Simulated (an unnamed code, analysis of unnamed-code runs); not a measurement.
# CsBr (Pm-3m), nudged elastic band: F_i hop between interstitial places (q = 0), part 4 of 4

Wanted: path and barrier of a jump of F in CsBr (Pm-3m) at charge 0. The case: F_i hop between interstitial places, in a cell of 32 host atoms with 1 F put in.

unnamed code; plane-wave PAW DFT, PBE; nudged elastic band between two relaxed defect structures.

So far, barrier forward (eV): step 4 (nudged elastic band, charge 0) 0.350.

### Step 5. Single point at the top of the path, PBE

A single point at the top of the band gives the levels near the gap and the populations there.

This step: plane-wave PAW DFT, PBE; single point of a defect supercell on a structure of the PBE path.

q0_M1.top.probe/input.yaml

```yaml
crystal:
  lattice:
    - [0.0, 8.77293636, 8.77293636]
    - [8.77293636, 0.0, 8.77293636]
    - [8.77293636, 8.77293636, 0.0]
  atoms:
    - { symbol: Cs, position: [0.001595, -0.00479485, -0.00117514] }
    - { symbol: Cs, position: [0.25011347, 0.24657444, 0.24721513] }
[... 5 atom lines left out ...]
    - { symbol: Br, position: [0.36673736, 0.36618807, 0.88433589] }
[... 3 atom lines left out ...]
    - { symbol: Br, position: [0.3786181, 0.87005471, 0.37583882] }
    - { symbol: Cs, position: [-3.12e-05, 0.49490404, 0.49966485] }
    - { symbol: Cs, position: [0.25743041, 0.74136588, 0.74664427] }
[... 5 atom lines left out ...]
    - { symbol: Br, position: [0.88732181, 0.36603741, 0.36377659] }
[... 1 atom line left out ...]
    - { symbol: Cs, position: [0.75363199, 0.23626245, 0.75084799] }
    - { symbol: Br, position: [0.62645599, 0.12028354, 0.623704] }
[... 1 atom line left out ...]
    - { symbol: Cs, position: [0.50251816, 0.49496454, -0.00285368] }
    - { symbol: Cs, position: [0.74948518, 0.74123754, 0.25463851] }
[... 2 atom lines left out ...]
    - { symbol: Cs, position: [0.49533101, 0.4887349, 0.49262637] }
[... 1 atom line left out ...]
    - { symbol: Br, position: [0.629151, 0.67461086, 0.62584463] }
[... 1 atom line left out ...]
    - { symbol: F, position: [0.62167811, 0.49750972, 0.61844943] }
basis:
  ecutwfc: 420
  xc_grid: 2
hamiltonian:
  xc: pbe
kpoints:
  mp_grid: { grid: [1, 1, 1] }
magnetization:
  spin_polarized: true
  initial_magnetization: 1
  spin_locking: { lock_magnetization: hard }
scf:
  occupations: { method: fixed }
  max_iter: 60
output:
  forces: true
  eigenvalues: true
  eigenstates: { localisation: true }
  populations: true
  write_density: true
  write_potential: true
  volumetric_format: npy
  elf: true
checkpoint:
  write: "../q0_M1.top.probe.run"
  compress: false
  write_wavefunctions: false
  write_every: 100000
```

Started as:

```bash
> dft run input.yaml --threads 4 --pin off --max-ram 7536MiB --backend cpu --events-out ev --progress --plain --runs-dir out
```

Numbers of over 12 decimals in the logs are rounded to 6 here.

The log of the run:

```text
[...]
Crystal: 33 atoms, lattice volume = 1350.408 Å³
Basis set: ecut = 420 eV, 26469 PW (Γ), exchange–correlation on 180×180×180 points (8 copies of the dense FFT grid, shifted against one another)
Bands: 165, of which v1, the nominal top of the filled ones, is band 132 counted from 1 (131 counted from 0)
Symmetry: 1 space group operations
[...]
k-points: 1
[...]
Starting moments: Σ|m| = 1 μB on 33 of 33 sites
[...]
SCF iter   1: F=—  HF=-136176.922000 eV  |F-HF|=—  |Δ(HF+E_count)|=         —  Δρ=6.39e-2 (↑6.39e-2 ↓6.33e-2)  dr2=4.28e2  dr2_m=7.47e-3  M=1.000 μB ∫|m|=1.010 μB  β_m=0.30  ethr=3.10e-3  ⟨swp⟩=8.0  Hψ=1266  notcnv=0  defer=66
[...]
[... 2 atoms left out ...]
  atom  29  Cs     0.00446279     0.00352259     0.00484295
  [... 1 atom left out ...]
  atom  31  Br     0.00058512    -0.00704601    -0.00053582
  [... 1 atom left out ...]
  atom  33  F      0.00058409     0.00746294     0.00032767
  max |Σ_I F_I| component: 1.00e-4 eV/Å
--- Band table (eV) ---
[...]
--- Löwdin populations: 33 sites ---
  site symbol       q [e]    m [muB]
     0     Cs      8.2489     0.0004
     1     Cs      8.2485    -0.0000
  [... 5 atoms left out ...]
     7     Br      7.6716     0.0057
  [... 5 atoms left out ...]
    13     Cs      8.2414    -0.0004
  [... 5 atoms left out ...]
    19     Br      7.6715     0.0057
  [... 1 atom left out ...]
    21     Cs      8.2282     0.0023
    22     Br      7.6766    -0.0000
  [... 1 atom left out ...]
    24     Cs      8.2431    -0.0004
    25     Cs      8.2415    -0.0004
  [... 2 atoms left out ...]
    28     Cs      8.2271     0.0036
  [... 1 atom left out ...]
    30     Br      7.1974     0.5816
  [... 1 atom left out ...]
    32      F      7.5648     0.3247
  spilling = 0.004604 (of n_electrons = 263.000000)
[key lines of the parts left out:]
SCF converged after 13 iterations
Magnetization: 1.0000 μB (132.0000 up, 131.0000 down)
Free energy (F): -136125.788118 eV
Fermi energy:    2.661175 (↑ 2.661175, ↓ 2.622530) eV
```

Elapsed: 27 s, on 4 threads of Arm Neoverse V1, shared host; peak memory 1.9 GiB; 1.8 min of CPU time.

Numbers from this step:

```
free energy                           : -136125.7881 eV
total moment                          : 1 μB
integral of the absolute spin density : 1.081 μB
spin contamination                    : 0.001947
```

States next to the filling edge at the first k-point, on the run's own zero (eigenstates.tsv). The participation number counts the atoms that a state is spread over, of 33; bands count from 0.

```tsv
spin	band	energy (eV)	occupation	participation	largest share on	share
down	125	2.501	1.00	11.2	Br3	0.16
down	126	2.533	1.00	6.1	Br11	0.30
down	127	2.578	1.00	10.5	Br3	0.17
down	128	2.618	1.00	11.1	Br11	0.16
down	129	2.620	1.00	11.9	Br11	0.14
down	130	2.623	1.00	9.7	Br20	0.12
down	131	3.476	0.00	2.5	Br31	0.55
down	132	6.911	0.00	32.1	Cs6	0.04
down	133	7.598	0.00	24.9	Cs6	0.06
down	134	7.654	0.00	27.7	Cs10	0.05
down	135	7.822	0.00	27.4	Cs30	0.05
up	126	2.529	1.00	5.8	Br11	0.31
up	127	2.561	1.00	11.2	Br3	0.17
up	128	2.604	1.00	16.1	Br11	0.09
up	129	2.615	1.00	11.1	Br11	0.16
up	130	2.619	1.00	8.7	Br20	0.13
up	131	2.661	1.00	11.4	Br31	0.16
up	132	6.907	0.00	32.1	Cs14	0.04
up	133	7.595	0.00	25.1	Cs6	0.06
up	134	7.651	0.00	27.8	Cs10	0.05
up	135	7.821	0.00	27.4	Cs30	0.05
up	136	7.891	0.00	25.3	Cs2	0.07
```

Under PBE at the zone centre alone, the highest filled state is spin up, spread over 11 of 33 atoms, and the lowest empty one, 0.81 eV above it, is spin down, spread over 2 of 33 atoms.

Valence electrons by atom (Löwdin), nearest atoms first, with the excess over far atoms of the same element, which can also hold differences between inequivalent host sites (the log counts sites from 0):

```tsv
atom	distance from the centre (Å)	electrons	excess
F33	0.69	7.565	-
Cs22	2.41	8.228	-0.020
Cs29	2.50	8.227	-0.021
Br31	2.97	7.197	-0.474
Br8	3.33	7.672	0.000
Br20	3.36	7.672	0.000
Br23	3.93	7.677	0.005
Cs14	4.35	8.241	-0.007
```

The largest moments in the atoms' spheres: Br31 0.34, F33 0.32, Br28 0.02, Br16 0.02, Cs30 0.01, Br20 0.01 μB.

Spin density in the bc plane at fractional x = 0.625, through the centre, with atoms of Br and F within 0.45 Å of it.

Values in units of 1e-1 e/Å³, 13 rows by 16 columns, each cell a mean:
```
0.0 0.0 0.0 0.0 0.0 0.0 0.0 0.0 0.0 0.0 0.0 0.0 0.0 0.0 0.0 0.0
0.0 0.0 0.0 0.0 0.0 0.0 0.0 0.0 0.0 0.0 0.0 0.0 0.0 0.0 0.0 0.0
0.0 0.0 0.0 0.0 0.0 0.0 0.0 0.0 0.0 0.0 0.0 0.0 0.0 0.0 0.0 0.0
0.0 0.0 0.0 0.0 0.0 0.0 0.0 0.0 0.0 0.3 0.1 0.3 0.1 0.0 0.0 0.0
0.0 0.0 0.0 0.0 0.0 0.0 0.2 2.4 3.5 0.8 1.1 1.6 0.9 0.1 0.0 0.0
0.0 0.0 0.0 0.0 0.0 0.0 0.0 1.0 1.5 0.2 0.9 0.4 0.8 0.2 0.0 0.0
0.0 0.0 0.0 0.0 0.0 0.0 0.0 0.0 0.0 0.0 0.0 0.0 0.0 0.0 0.0 0.0
0.0 0.0 0.0 0.0 0.0 0.0 0.0 0.0 0.0 0.0 0.0 0.0 0.0 0.0 0.0 0.0
0.0 0.0 0.0 0.0 0.0 0.0 0.0 0.0 0.0 0.0 0.0 0.0 0.0 0.0 0.0 0.0
0.0 0.0 0.0 0.0 0.0 0.0 0.0 0.0 0.0 0.0 0.0 0.0 0.0 0.0 0.0 0.0
0.0 0.0 0.0 0.0 0.0 0.0 0.0 0.0 0.0 0.0 0.0 0.0 0.0 0.0 0.0 0.0
0.0 0.0 0.0 0.0 0.0 0.0 0.0 0.0 0.0 0.0 0.0 0.0 0.0 0.0 0.0 0.0
0.0 0.0 0.0 0.0 0.0 0.0 0.0 0.0 0.0 0.0 0.0 0.0 0.0 0.0 0.0 0.0
```
Columns run along b (12.4 Å), rows up along c (12.4 Å). Atoms in or near the plane, at fractional coordinates: Br at (0.12, 0.12), Br at (0.12, 0.62), Br at (0.62, 0.12), Br at (0.67, 0.63), F at (0.50, 0.62).

ELF in the bc plane at fractional x = 0.625, through the centre, with atoms of Br and F within 0.45 Å of it. It is the smooth field of the valence electrons, not physical close to the nuclei.

Ten even steps from '0' (0.00) to '9' (0.88), each cell a mean:
```
62001333320014788741012333210025787
75100000000002578763000000000003678
54100012221000145653100001221000245
10000025665310001110000013455310000
00000014787630000000010002466530000
56654101467630000013676410135531003
89999731124310133214899974101220015
99977985100000488742797788620000015
89710499620000488775473016863000004
58962279850000158788347425985100001
03799999851001113788515899995100110
10147898740014531124311479984101343
53001344320015776310000013432002566
75200000000003677641000000000001367
54310001111000245542000123321000134
11100013555310001110000146765200000
00000003677641000000000026787620000
56654101367752001456652002577641003
89999741024542003789998520135531015
89967986200110003799778973001110015
89810499620000001699401798400000004
48972279850000000269941499720000000
03799999861012321015899999730013320
20157898851014675300368998630035764
```
Columns run along b (12.4 Å), rows up along c (12.4 Å). Atoms in or near the plane, at fractional coordinates: Br at (0.12, 0.12), Br at (0.12, 0.62), Br at (0.62, 0.12), Br at (0.67, 0.63), F at (0.50, 0.62).

Electrostatic potential energy in the bc plane at fractional x = 0.625, through the centre, with atoms of Br and F within 0.45 Å of it. With pseudopotentials it is smooth inside the atoms' cores, unlike the true potential.

Ten even steps from '0' (-56 eV) to '9' (8 eV), each cell a mean:
```
99999999999999888899999999999999888
99999999999999988899999999999999988
99999999999999999999999999999999999
99999999999999999999999999999999999
99999999988999999999999999999999999
99999999998999999999999999999999999
99889999999999999999988899999999999
97313799999999997899841148999999999
98200059999999973248950002799999999
99720017999999996336984000589999999
99986458999999999878999755799999999
99999999999999999999999999999999999
99999999999999989999999999999999999
99999999999999998999999999999999999
99999999999999999999999999999999999
99999999999999999999999999999999999
99999999988999999999999999888999999
99999999998999999999999999988999999
99889999999999999999899999999999999
97312699999999999996224899999999999
98200059999999999996000279999999999
99720017999999999999400049999999999
99986458999999999999975469999999999
99999999999999999999999999999999999
```
Columns run along b (12.4 Å; values clipped at the 3rd and 97th percentile), rows up along c (12.4 Å). Atoms in or near the plane, at fractional coordinates: Br at (0.12, 0.12), Br at (0.12, 0.62), Br at (0.62, 0.12), Br at (0.67, 0.63), F at (0.50, 0.62).

### Step 6. Band with another choice: loose force tolerance

A loose tolerance shows how early the barrier settles.

This step: plane-wave PAW DFT, PBE; nudged elastic band between two relaxed defect structures.

q0_M1.try0/input.yaml

```yaml
crystal:
  lattice:
    - [0.0, 8.77293636, 8.77293636]
    - [8.77293636, 0.0, 8.77293636]
    - [8.77293636, 8.77293636, 0.0]
  atoms:
    - { symbol: Cs, position: [-0.00442729, -0.0037458, 0.00058414] }
    - { symbol: Cs, position: [0.25257854, 0.24386229, 0.24789221] }
    - { symbol: Br, position: [0.13509772, 0.1108253, 0.11534825] }
    - { symbol: Br, position: [0.37272151, 0.37365244, 0.37785307] }
    - { symbol: Cs, position: [0.00267777, -0.00654707, 0.4979515] }
    - { symbol: Cs, position: [0.24974368, 0.25057564, 0.74628292] }
    - { symbol: Br, position: [0.1231873, 0.12304011, 0.6254901] }
    - { symbol: Br, position: [0.37553066, 0.37340171, 0.87469047] }
    - { symbol: Cs, position: [0.00250699, 0.49393335, -0.00229823] }
    - { symbol: Cs, position: [0.24989168, 0.74189022, 0.25490826] }
    - { symbol: Br, position: [0.12323414, 0.62127948, 0.1272964] }
    - { symbol: Br, position: [0.3757392, 0.87047322, 0.37755957] }
    - { symbol: Cs, position: [-0.01123363, 0.4965226, 0.50094987] }
    - { symbol: Cs, position: [0.23237322, 0.7503474, 0.75431874] }
    - { symbol: Br, position: [0.12620268, 0.62008164, 0.62403673] }
    - { symbol: Br, position: [0.38400164, 0.86193587, 0.86628215] }
    - { symbol: Cs, position: [0.50400778, -0.00372544, 0.00064388] }
    - { symbol: Cs, position: [0.75231598, 0.24376869, 0.24770305] }
    - { symbol: Br, position: [0.62622444, 0.12019163, 0.12392375] }
    - { symbol: Br, position: [0.89767069, 0.34860837, 0.35260953] }
    - { symbol: Cs, position: [0.49614404, 0.0137255, 0.49075832] }
    - { symbol: Cs, position: [0.74951516, 0.25738829, 0.73993258] }
    - { symbol: Br, position: [0.62487936, 0.12285533, 0.6256589] }
    - { symbol: Br, position: [0.8728983, 0.37332346, 0.87472592] }
    - { symbol: Cs, position: [0.49606279, 0.48668541, 0.01802246] }
    - { symbol: Cs, position: [0.74956875, 0.73577629, 0.26147615] }
    - { symbol: Br, position: [0.62480224, 0.62140036, 0.12714986] }
    - { symbol: Br, position: [0.87272045, 0.87056165, 0.37748911] }
    - { symbol: Cs, position: [0.51063408, 0.49631466, 0.50094707] }
    - { symbol: Cs, position: [0.7595739, 0.75027698, 0.75432816] }
    - { symbol: Br, position: [0.57647176, 0.66991335, 0.67398215] }
    - { symbol: Br, position: [0.87263176, 0.87362729, 0.87788553] }
    - { symbol: F, position: [0.7214404, 0.5253913, 0.5290369] }
basis:
  ecutwfc: 420
  xc_grid: 2
hamiltonian:
  xc: pbe
kpoints:
  mp_grid: { grid: [1, 1, 1] }
magnetization:
  spin_polarized: true
  initial_magnetization: 1
  spin_locking: { lock_magnetization: hard }
scf:
  occupations: { method: fixed }
  max_iter: 60
output:
  forces: true
neb:
  images: 5
  f_tol: 0.3
  climbing: true
  initial_path: idpp
  max_iterations: 30
  order_check: false
  final_atoms:
    - { symbol: Cs, position: [0.00341878, -0.00367621, -0.00765577] }
    - { symbol: Cs, position: [0.25059041, 0.24351164, 0.25008363] }
[... 5 atom lines left out ...]
    - { symbol: Br, position: [0.35490702, 0.34780146, 0.89548133] }
[... 3 atom lines left out ...]
    - { symbol: Br, position: [0.38066868, 0.87030975, 0.37299269] }
    - { symbol: Cs, position: [0.02154159, 0.48581635, 0.49317401] }
    - { symbol: Cs, position: [0.26526227, 0.73464986, 0.746938] }
[... 5 atom lines left out ...]
    - { symbol: Br, position: [0.87737502, 0.37359408, 0.37300881] }
[... 1 atom line left out ...]
    - { symbol: Cs, position: [0.74169339, 0.25826239, 0.74689933] }
    - { symbol: Br, position: [0.62837089, 0.12271314, 0.62203138] }
[... 1 atom line left out ...]
    - { symbol: Cs, position: [0.5034905, 0.49644845, -0.01485444] }
    - { symbol: Cs, position: [0.75720679, 0.75012078, 0.22886698] }
[... 2 atom lines left out ...]
    - { symbol: Cs, position: [0.50345467, 0.49643678, 0.50871596] }
[... 1 atom line left out ...]
    - { symbol: Br, position: [0.67792883, 0.67087125, 0.57246336] }
[... 1 atom line left out ...]
    - { symbol: F, position: [0.53285454, 0.52589385, 0.71754996] }
```

The log of the run:

```text
[...]
parallel-image band execution: 3 concurrent image workers
NEB image 0
Crystal: 33 atoms, lattice volume = 1350.408 Å³
Basis set: ecut = 420 eV, 26469 PW (Γ), exchange–correlation on 180×180×180 points (8 copies of the dense FFT grid, shifted against one another)
Bands: 165, of which v1, the nominal top of the filled ones, is band 132 counted from 1 (131 counted from 0)
Symmetry: 1 space group operations
k-points: 1
[...]
Starting moments: Σ|m| = 1 μB on 33 of 33 sites
[...]
SCF iter   1: F=—  HF=-136172.184578 eV  |F-HF|=—  |Δ(HF+E_count)|=         —  Δρ=6.40e-2 (↑6.40e-2 ↓6.33e-2)  dr2=4.19e2  dr2_m=1.10e-2  M=1.000 μB ∫|m|=1.017 μB  β_m=0.30  ethr=3.10e-3  ⟨swp⟩=10.0  Hψ=1574  notcnv=0  defer=58
[...]
SCF iter  14: F=-136126.137628 eV  HF=-136126.137628 eV  |F-HF|=4.34e-9  |Δ(HF+E_count)|=   3.87e-9  Δρ=5.30e-7 (↑2.43e-7 ↓5.30e-7)  dr2=6.80e-9  dr2_m=3.41e-10  M=1.000 μB ∫|m|=1.097 μB  ethr=2.03e-11  ⟨swp⟩=2.0  Hψ=933  notcnv=0
SCF 1 converged in 14 iterations: F = -136126.137628 eV  dr2 = 6.80e-9
[...]
NEB image 6
[...]
SCF 2 converged in 14 iterations: F = -136126.138342 eV  dr2 = 4.33e-9
[...]
NEB end point (image 0): max|allowed force component| = 1.216e-2 eV/Å (the criterion of neb.relax_end_points is 6.000e-2)
NEB end point (image 6): max|allowed force component| = 4.642e-3 eV/Å (the criterion of neb.relax_end_points is 6.000e-2)
NEB image 1
[...]
5    2.5642      0.093961                          7.001e-2    +1.0000      1.0836
      6    3.0782     -0.000714                                 —    +1.0000      1.0841
  climbing-image geometry (image 3):
  cell:  # Å, volume = 1350.4078 Å³
    - [0.0, 8.77293636, 8.77293636]
    - [8.77293636, 0.0, 8.77293636]
    - [8.77293636, 8.77293636, 0.0]
  atoms:
    - { symbol: Cs, position: [0.001192, -0.003849, -0.001659] }
    - { symbol: Cs, position: [0.250902, 0.243905, 0.248239] }
    - { symbol: Br, position: [0.126646, 0.112681, 0.124089] }
    - { symbol: Br, position: [0.373738, 0.375272, 0.370791] }
    - { symbol: Cs, position: [0.003558, -0.004402, 0.498694] }
    - { symbol: Cs, position: [0.250531, 0.246721, 0.749186] }
    - { symbol: Br, position: [0.125151, 0.121565, 0.624874] }
    - { symbol: Br, position: [0.366745, 0.362659, 0.884484] }
    - { symbol: Cs, position: [0.002699, 0.492498, -2.440305567508183e-6] }
    - { symbol: Cs, position: [0.252802, 0.744503, 0.249935] }
    - { symbol: Br, position: [0.126730, 0.621640, 0.123955] }
    - { symbol: Br, position: [0.378650, 0.870014, 0.375788] }
    - { symbol: Cs, position: [0.003470, 0.492927, 0.497979] }
    - { symbol: Cs, position: [0.252675, 0.742110, 0.748951] }
    - { symbol: Br, position: [0.127366, 0.620904, 0.623759] }
    - { symbol: Br, position: [0.381256, 0.868300, 0.869838] }
[...]
- { symbol: Cs, position: [0.500796, 0.493155, 0.000232] }
    - { symbol: Cs, position: [0.751802, 0.742282, 0.249403] }
    - { symbol: Br, position: [0.626520, 0.620892, 0.124640] }
    - { symbol: Br, position: [0.872824, 0.868597, 0.378243] }
    - { symbol: Cs, position: [0.498342, 0.491863, 0.495978] }
    - { symbol: Cs, position: [0.761958, 0.751703, 0.759364] }
    - { symbol: Br, position: [0.628785, 0.685063, 0.625059] }
    - { symbol: Br, position: [0.879634, 0.871142, 0.876746] }
    - { symbol: F, position: [0.618949, 0.510301, 0.615074] }
[key lines of the parts left out:]
SCF converged after 9 iterations
Magnetization: 1.0000 μB (132.0000 up, 131.0000 down)
Free energy (F): -136125.747987 eV
Fermi energy:    2.697968 (↑ 2.697968, ↓ 2.639508) eV
```

It took 6.6 min on 4 threads; peak memory 5 GiB; 20 min of CPU time.

The run converged with other settings, drawn as a test and not checked for convergence; the results below rest on the first set.

What was changed: loose force tolerance.

Its highest image lies 0.39 eV above the start; the sound band gave 0.35 eV.

### Step 7. Results

| Item | Value |
| --- | --- |
| barrier forward | 0.35 eV |
| barrier backward | 0.35 eV |
| end less start | 0.00 eV |
| hop length | 2.34 Å |
| band iterations, as the log counts them | 4 |

In words: The top of the band lies 0.35 eV above the start and 0.35 eV above the end, which are alike in energy and neighbours. With an assumed prefactor of 1e13 per second it gives one hop a second along this one path at about 140 K; whether such hops link up through the crystal wasn't checked. At the top F33 stands 2.29 Å from its nearest Br, 0.25 Å closer than at the start. The order of the top as a saddle was not checked for all atoms, so a bent path could be lower. Keep in mind: sampling at the zone centre alone can move energies of charged and open-shell states by tenths of an eV or more in cells of this size; PBE makes the gap too small and tends to spread out bound carriers; spin–orbit coupling, which can matter with heavy atoms, is left out.

[Logs are printed without paths, hosts, clocks, repeated set-up lines and the standing remarks that a program may print on its own settings, such as how far it seeks lower states.]

[Hosts, paths, dates, database ids (printed as entryN), source tags and the programs' standing remarks are cut or masked in the printed files.]
